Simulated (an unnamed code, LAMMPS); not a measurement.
## Molecular dynamics of liquid Na2CO3 at 1100 K (108 atoms)

Aim: follow liquid Na2CO3 at 1100 K (108 atoms) for a short time with forces from DFT, then look at structure and electrons in the last frame.

Program: the unnamed code. Level of theory: Kohn-Sham DFT, PBE, PAW (set soft_2), plane waves. Results are calculated unless marked as measured.

### Step 1. Set-up

The cell holds 108 atoms: 18 C, 54 O and 36 Na. Cell: a = 11.684 Å, b = 11.684 Å, c = 11.684 Å, α = 90.0°, β = 90.0°, γ = 90.0°. 36 Na+, 18 CO3 2- placed at random, at 1.99 g/cm³; overlaps pushed apart, then 10 ps at 1500 K with harmonic planar carbonate ions with charges +1 on C and -1 on O; Joung-Cheatham ions (J. Phys. Chem. B 112, 9020 (2008)); charges of ions scaled by 0.8. Snapshot after 20 ps at 1100 K and fixed volume.

What the set-up can't give: The network of bonds at the start is that of the classical potential that made the cell. The Brillouin zone is sampled at Γ only, in a cell whose shortest periodic width is 12 Å.

### Step 2. Making the structure

A classical potential makes the cell.

This step: classical MD, harmonic planar carbonate ions with charges +1 on C and -1 on O; Joung-Cheatham ions (J. Phys. Chem. B 112, 9020 (2008)); charges of ions scaled by 0.8 (LAMMPS 22 Jul 2025 - Update 4).

in.lmp

```
# liquid Na2CO3
units real
atom_style full
boundary p p p
bond_style harmonic
angle_style harmonic
dihedral_style opls
improper_style harmonic
special_bonds lj 0 0 0.5 coul 0 0 0.75
read_data data.lmp
neigh_modify delay 0 every 1 check yes one 4000
comm_modify cutoff 12.0
timestep 0.5
thermo_style custom step time temp pe press density
thermo_modify norm yes
# push overlapping molecules apart
pair_style soft 2.6
pair_coeff * * 0.0
variable a equal ramp(1,60)
fix ad all adapt 1 pair soft a * * v_a
velocity all create 1500 559724 mom yes dist gaussian
fix lim all nve/limit 0.03
fix lan all langevin 1500 1500 50 559725 zero yes
thermo 1000
run 3000 post no
unfix ad
pair_style lj/cut/coul/long 9.0
pair_modify mix arithmetic tail yes
pair_coeff 1 1 0.0860 3.4000   # C
pair_coeff 2 2 0.1553 3.1660   # O
pair_coeff 3 3 0.3526 2.1595   # Na
kspace_style pppm 1.0e-4
thermo 100
minimize 1e-5 1e-3 300 3000
# [... 15 lines left out ...]
compute msd all msd com yes
thermo 5000
fix md all nvt temp 1100 1100 100
run 20000 post no
print "== T1100: mean square displacement over the hold $(c_msd[4]:%.2f) A^2"
unfix md
uncompute msd
write_dump all custom T1100.dump id type xs ys zs modify sort id
```

The run is started by

```
$ lmp -in in.lmp -log none -nocite
```

Numbers of over 12 decimals in the logs are rounded to 6 here.

The program printed:

```text
LAMMPS (22 Jul 2025 - Update 4)
Reading data file ...
  orthogonal box = (0 0 0) to (11.6842 11.6842 11.6842)
  108 atoms
  orthogonal box = (0 0 0) to (11.6842 11.6842 11.6842)
  54 bonds
  54 angles
  18 impropers
   Step          Time           Temp          PotEng         Press         Density
         0   0              1500           0.06067474     14791.788      1.986002
      1000   500            1459.596       2.4932651      40174.136      1.986002
      2000   1000           1608.9956      3.0308547      39183.598      1.986002
      3000   1500           1541.1403      2.722246       60974.917      1.986002
3000 steps with 108 atoms
PPPM initialization ...
  G vector (1/distance) = 0.30932508
  grid = 8 8 8
  estimated relative force accuracy = 6.7612402e-05
   Step          Time           Temp          PotEng         Press         Density
[... 14 lines left out ...]
2000 steps with 108 atoms
   Step          Time           Temp          PotEng         Press         Density
      2000   1000           1421.1021     -51.234072      19601.222      1.986002
      2500   1500           1546.996      -51.511384      15625.623      1.986002
[... 4 lines left out ...]
10000 steps with 108 atoms
   Step          Time           Temp          PotEng         Press         Density
[... 4 lines left out ...]
5000 steps with 108 atoms
   Step          Time           Temp          PotEng         Press         Density
[... 2 lines left out ...]
     25000   24000          1176.3451     -52.913337      6385.2027      1.986002
     30000   29000          1079.2574     -52.952011      7087.3773      1.986002
     35000   34000          983.30639     -52.690778      11505.243      1.986002
     37000   36000          1114.5892     -52.865977      18944.923      1.986002
20000 steps with 108 atoms
== T1100: mean square displacement over the hold 18.60 A^2
```

The input also reads data.lmp (atoms, bonds and types; not printed here).

### Step 3. Single point at the start

The forces at the start show how far the geometry lies from a minimum of this functional.

input.yaml

```yaml
crystal:
  lattice:
    - [11.6842, 0.0, 0.0]
    - [0.0, 11.6842, 0.0]
    - [0.0, 0.0, 11.6842]
  atoms:
    - { symbol: C, position: [0.55866, 0.77876, 0.05549] }
    - { symbol: O, position: [0.62249, 0.85808, 0.04134] }
    - { symbol: O, position: [0.60946, 0.70052, 0.99484] }
    - { symbol: O, position: [0.45433, 0.77731, 0.1032] }
    - { symbol: C, position: [0.47644, 0.81046, 0.66465] }
    - { symbol: O, position: [0.36894, 0.81966, 0.71108] }
    - { symbol: O, position: [0.53716, 0.89984, 0.69163] }
    - { symbol: O, position: [0.49467, 0.75328, 0.57361] }
    - { symbol: C, position: [0.54652, 0.56085, 0.26386] }
    - { symbol: O, position: [0.65294, 0.55355, 0.26717] }
    - { symbol: O, position: [0.50317, 0.46375, 0.24479] }
    - { symbol: O, position: [0.49148, 0.63191, 0.32351] }
    - { symbol: C, position: [0.18852, 0.26453, 0.28656] }
    - { symbol: O, position: [0.12092, 0.19344, 0.2474] }
    - { symbol: O, position: [0.18675, 0.36474, 0.23602] }
    - { symbol: O, position: [0.28632, 0.23499, 0.33738] }
    - { symbol: C, position: [0.63134, 0.33141, 0.88244] }
    - { symbol: O, position: [0.54799, 0.33079, 0.94777] }
    - { symbol: O, position: [0.66176, 0.41857, 0.83248] }
    - { symbol: O, position: [0.68345, 0.2369, 0.8694] }
    - { symbol: C, position: [0.81289, 0.80718, 0.37427] }
    - { symbol: O, position: [0.75942, 0.76589, 0.28676] }
    - { symbol: O, position: [0.8263, 0.7575, 0.47652] }
    - { symbol: O, position: [0.82876, 0.91093, 0.37783] }
    - { symbol: C, position: [0.11391, 0.80352, 0.14348] }
    - { symbol: O, position: [0.02301, 0.77224, 0.16655] }
    - { symbol: O, position: [0.13435, 0.90838, 0.16924] }
    - { symbol: O, position: [0.18776, 0.74071, 0.12657] }
    - { symbol: C, position: [0.2906, 0.5216, 0.91138] }
    - { symbol: O, position: [0.27457, 0.42198, 0.91251] }
    - { symbol: O, position: [0.34837, 0.55666, 0.99096] }
    - { symbol: O, position: [0.2299, 0.59148, 0.85864] }
    - { symbol: C, position: [0.0309, 0.2527, 0.76489] }
    - { symbol: O, position: [0.98853, 0.15098, 0.74934] }
    - { symbol: O, position: [0.06325, 0.28999, 0.6729] }
    - { symbol: O, position: [0.07288, 0.28188, 0.85718] }
    - { symbol: C, position: [0.50373, 0.02312, 0.35873] }
    - { symbol: O, position: [0.51838, 0.0774, 0.26508] }
    - { symbol: O, position: [0.57198, 0.03186, 0.45028] }
    - { symbol: O, position: [0.40893, 0.96044, 0.34841] }
    - { symbol: C, position: [0.29587, 0.05773, 0.96164] }
    - { symbol: O, position: [0.31495, 0.12243, 0.04588] }
    - { symbol: O, position: [0.36538, 0.98926, 0.91922] }
    - { symbol: O, position: [0.20547, 0.09113, 0.91136] }
    - { symbol: C, position: [0.85687, 0.17419, 0.11566] }
    - { symbol: O, position: [0.93374, 0.20382, 0.05288] }
    - { symbol: O, position: [0.78438, 0.24068, 0.15161] }
    - { symbol: O, position: [0.88458, 0.08115, 0.15851] }
    - { symbol: C, position: [0.77745, 0.26811, 0.47616] }
    - { symbol: O, position: [0.83921, 0.18511, 0.49024] }
    - { symbol: O, position: [0.79058, 0.36016, 0.53467] }
    - { symbol: O, position: [0.71042, 0.29244, 0.39694] }
    - { symbol: C, position: [0.90128, 0.51379, 0.04403] }
    - { symbol: O, position: [0.95478, 0.51642, 0.94508] }
    - { symbol: O, position: [0.95735, 0.48532, 0.13858] }
    - { symbol: O, position: [0.79403, 0.51846, 0.04663] }
    - { symbol: C, position: [0.14472, 0.97282, 0.53658] }
    - { symbol: O, position: [0.07335, 0.90486, 0.5884] }
    - { symbol: O, position: [0.21423, 0.02285, 0.60944] }
    - { symbol: O, position: [0.12123, 0.02639, 0.45381] }
    - { symbol: C, position: [0.40832, 0.39591, 0.60632] }
    - { symbol: O, position: [0.41714, 0.32342, 0.68305] }
    - { symbol: O, position: [0.50059, 0.44645, 0.57516] }
    - { symbol: O, position: [0.31161, 0.42846, 0.56814] }
    - { symbol: C, position: [0.14654, 0.63221, 0.51273] }
    - { symbol: O, position: [0.07477, 0.5775, 0.44188] }
    - { symbol: O, position: [0.13653, 0.61292, 0.61743] }
    - { symbol: O, position: [0.23205, 0.67989, 0.45699] }
    - { symbol: C, position: [0.9143, 0.84355, 0.83398] }
    - { symbol: O, position: [0.01647, 0.79901, 0.85732] }
    - { symbol: O, position: [0.83585, 0.79869, 0.88964] }
    - { symbol: O, position: [0.89852, 0.91369, 0.75598] }
    - { symbol: Na, position: [0.23489, 0.20701, 0.51744] }
    - { symbol: Na, position: [0.98514, 0.95311, 0.2815] }
    - { symbol: Na, position: [0.0772, 0.66173, 0.96413] }
    - { symbol: Na, position: [0.51306, 0.52766, 0.89402] }
    - { symbol: Na, position: [0.1199, 0.0802, 0.09396] }
    - { symbol: Na, position: [0.3401, 0.69251, 0.24222] }
    [... 24 atom lines left out ...]
    - { symbol: Na, position: [0.74432, 0.11498, 0.29212] }
    - { symbol: Na, position: [0.67854, 0.39483, 0.12768] }
    - { symbol: Na, position: [0.3357, 0.77568, 0.92714] }
    - { symbol: Na, position: [0.6712, 0.91403, 0.8393] }
    - { symbol: Na, position: [0.81909, 0.60007, 0.36532] }
    - { symbol: Na, position: [0.9851, 0.74619, 0.6478] }
kpoints:
  mp_grid: { grid: [1, 1, 1] }
hamiltonian:
  xc: pbe
scf:
  occupations: { method: fermi_dirac, width: 0.095 }
output:
  forces: true
```

The run is started by

```
$ dft run input.yaml --threads 4 --pin off --max-ram 8192MiB --backend cpu --events-out ev --progress --plain --runs-dir out
```

The program printed:

```text
Engine: dft, aarch64-unknown-linux-gnu
Pseudopotentials: kind: paw
Pseudopotential: C, paw, valence charge 4, recommended cutoff 420 eV (normal), C.paw
Pseudopotential: O, paw, valence charge 6, recommended cutoff 420 eV (normal), O.paw
Pseudopotential: Na, paw, valence charge 9, recommended cutoff 420 eV (normal), Na.paw
[... 5 lines on functional and potentials left out ...]
Crystal: 108 atoms, lattice volume = 1595.133 Å³
Basis set: ecut = 420 eV, 31343 PW (Γ), exchange–correlation on 160×160×160 points (8 copies of the dense FFT grid, shifted against one another)
Bands: 468, of which v1, the nominal top of the filled ones, is band 360 counted from 1 (359 counted from 0)
Symmetry: 1 space group operations
Space group: P1 (ITA 1), of the structure as read, at distance tolerance 1.2e-4 Å
k-points: 1
[... 7 lines on functional and potentials left out ...]
Initial density: superposition of atomic densities (neutral atoms: chi_scale 0, normalization atom), corrected by the library's trained network
Initial wavefunctions: pseudopotential atomic-orbital guess
Functional: x = pbe(κ = 0.804, μ = 0.219515), c = pbe(β = 0.066725)
SCF iter   1: F=—  HF=-88693.822737 eV  |F-HF|=—  |Δ(HF+E_count)|=         —  Δρ=3.27e-3  dr2=3.26e-1  ethr=1.77e-3  ⟨swp⟩=5.0  Hψ=1765  notcnv=0  defer=79
preconditioner: auto → Resta (q_TF=auto, 2.390 Å⁻¹)  ε∞=2.4  [insulator: Δε(μ)=1.564 eV  Ē_g=20.088 eV  σ=0.095 eV  W_gap=1.00  n_scr=364 (ndim 8)  ℏωp=23.7 eV  f_vac=0.268  D(μ)=0.01/eV (n_scr^D=0)  ε∞_Penn≈2.4]
SCF iter   2: F=—  HF=-88693.771154 eV  |F-HF|=—  |Δ(HF+E_count)|=   5.16e-2  Δρ=1.76e-3  dr2=8.33e-2  ethr=4.52e-5  ⟨swp⟩=2.0  Hψ=703  notcnv=0  defer=79
SCF iter   3: F=—  HF=-88693.775443 eV  |F-HF|=—  |Δ(HF+E_count)|=   4.29e-3  Δρ=8.83e-4  dr2=2.96e-2  ethr=1.16e-5  ⟨swp⟩=2.0  Hψ=602  notcnv=0  defer=28
automatic band count: iteration 3 solves 417 bands in place of 468: the levels show a gap, and the empty bands left out lie too high to hold charge; the band table lists the bands solved (type scf.n_extra_bands for more)
SCF iter   4: F=—  HF=-88693.778859 eV  |F-HF|=—  |Δ(HF+E_count)|=   3.42e-3  Δρ=4.79e-4  dr2=4.15e-3  ethr=4.11e-6  ⟨swp⟩=2.0  Hψ=688  notcnv=0  defer=28
SCF iter   5: F=—  HF=-88693.779394 eV  |F-HF|=—  |Δ(HF+E_count)|=   5.36e-4  Δρ=1.97e-4  dr2=5.91e-4  ethr=5.76e-7  ⟨swp⟩=2.0  Hψ=599  notcnv=0  defer=28
SCF iter   6: F=—  HF=-88693.779696 eV  |F-HF|=—  |Δ(HF+E_count)|=   3.01e-4  Δρ=7.82e-5  dr2=8.97e-5  ethr=8.21e-8  ⟨swp⟩=2.0  Hψ=668  notcnv=0  defer=28
SCF iter   7: F=—  HF=-88693.779301 eV  |F-HF|=—  |Δ(HF+E_count)|=   3.95e-4  Δρ=3.74e-5  dr2=2.03e-5  ethr=1.25e-8  ⟨swp⟩=3.0  Hψ=762  notcnv=0  defer=43
SCF iter   8: F=—  HF=-88693.779306 eV  |F-HF|=—  |Δ(HF+E_count)|=   4.92e-6  Δρ=1.10e-5  dr2=2.17e-6  ethr=2.81e-9  ⟨swp⟩=2.0  Hψ=599  notcnv=0  defer=43
SCF iter   9: F=—  HF=-88693.779309 eV  |F-HF|=—  |Δ(HF+E_count)|=   3.10e-6  Δρ=4.55e-6  dr2=3.42e-7  ethr=3.02e-10  ⟨swp⟩=2.0  Hψ=698  notcnv=0  defer=43
SCF iter  10: F=-88693.779309 eV  HF=-88693.779309 eV  |F-HF|=2.43e-8  |Δ(HF+E_count)|=   2.78e-7  Δρ=2.59e-6  dr2=9.60e-8  ethr=1.39e-11  ⟨swp⟩=4.0  Hψ=1303  notcnv=0
SCF 1 converged in 10 iterations: F = -88693.779309 eV  dr2 = 9.60e-8
  greatest PAW one-centre occupation: 0.999 electrons in one spin orbital (limit 2), on the Na atom at site 78 (counted from 0), in its partial waves of l = 0
SCF converged after 10 iterations
Free energy (F): -88693.779309 eV
Harris-Foulkes:  -88693.779309 eV  (|F-HF|=2.43e-8)
Internal energy: -88693.775550 eV  (E = F + TS)
E sigma→0 (E₀):  -88693.777429 eV
Entropy (-TS):   -0.003760 eV (-0.035 meV/atom)
Fermi energy:    4.009969 eV
--- Per-component energies (eV) ---
  E_band       = -10171.912061
  E_kinetic    = 15591.076723
  E_local      = -82071.721247  (includes V_loc(G=0)·N_el)
  E_nonlocal   = 7260.670067
  E_hartree    = 30275.212806
  E_xc         = -6272.879955
  E_vxc        = -7982.293484  (∫ρ·V_xc dr)
  E_paw        = -19829.431786  (= ΣΔE_a)
  E_vpaw       = -3520.198725  (= ΣTr[D̂ρ^β])
  E_aug_tail   = 0.134032  (compensation charges beyond the density's cutoff)
  E_ewald      = -33646.836189
  E_smearing   = -0.003760  (= −TS)
  E_closure    = -0.000000  (closes the sum)
  Σ components = -88693.779309   (vs F -88693.779309, Δ=0.00e0)
--- Forces (eV/Å), atoms counted from 1 ---
  atom   1  C     -3.45243122    -3.99361343    -2.14550109
  atom   2  O      2.51120452     9.98210556     2.33214529
  atom   3  O     -1.98946343    -6.02226768    -0.97708971
  atom   4  O      2.85632619     0.09543436    -0.57797618
  atom   5  C     -3.36960616     3.86093612     0.32855959
  atom   6  O      1.81330065    -2.45130199    -0.56326243
  atom   7  O      2.47577142    -0.34657271     0.53887897
  atom   8  O      1.09432569    -1.84740733     0.42494073
  atom   9  C      1.77711186    -2.37698089     3.01528618
  atom  10  O      3.79510006     1.75640432    -0.59323991
  atom  11  O     -4.06132954    -3.41786884    -2.42176287
  atom  12  O     -1.30959833     2.74743131     0.64609147
  atom  13  C      4.67803082     1.56221518    -2.49543969
  atom  14  O     -2.91030597    -2.37444946     0.61310539
[...]
atom 107  Na     0.23727267    -0.69331094    -0.54516390
  atom 108  Na     0.44395123     0.17564932    -0.32011891
  max |Σ_I F_I| component: 1.42e-4 eV/Å
```

Elapsed: 18 s, on 4 threads of Arm Neoverse V2, shared host; peak memory 2.2 GiB; 70 s of CPU time.

Reading the cycles: dr2 is the Hartree energy of the density residual (eV), the measure of convergence; HF is the Harris–Foulkes estimate of the energy, which meets the free energy F at convergence.

Read from the output:

```yaml
free_energy: -88693.7793 eV
free_energy_per_atom: -821.2387 eV/atom
scf_cycles: 10
r_m_s_force_component: 2.476 eV/Å
longest_force: 13.74 eV/Å
fermi_energy: 4.01 eV
```

The r.m.s. force component of 2.5 eV/Å sets the starting point.

Neighbours are counted within 3.09 Å (O-Na), 1.73 Å (O-C).

Length of the force by element and coordination:

| element | coordination | atoms | mean length of the force (eV/Å) | spread | least | most |
| --- | --- | --- | --- | --- | --- | --- |
| C | all | 18 | 4.43 | 1.99 | 1.05 | 8.92 |
| Na | all | 36 | 0.678 | 0.261 | 0.249 | 1.27 |
| Na | 3 | 2 | 0.867 | 0.0468 | 0.820 | 0.913 |
| Na | 4 | 3 | 0.951 | 0.292 | 0.567 | 1.27 |
| Na | 5 | 17 | 0.659 | 0.243 | 0.318 | 1.12 |
| Na | 6 | 10 | 0.573 | 0.259 | 0.249 | 1.02 |
| Na | 7 | 4 | 0.726 | 0.159 | 0.526 | 0.968 |
| O | all | 54 | 4.47 | 2.93 | 0.837 | 13.7 |
| O | 3 | 5 | 3.76 | 1.64 | 1.28 | 5.68 |
| O | 4 | 20 | 3.91 | 1.82 | 1.22 | 8.00 |
| O | 5 | 24 | 4.74 | 3.53 | 0.837 | 13.7 |
| O | 6 | 5 | 6.10 | 3.54 | 1.92 | 11.0 |

(Continued in part 2 of 3.)

[Logs are printed without paths, hosts, clocks, repeated set-up lines and the standing remarks that a program may print on its own settings, such as how far it seeks lower states.]

[Hosts, paths, dates, database ids (printed as entryN), source tags and the programs' standing remarks are cut or masked in the printed files.]
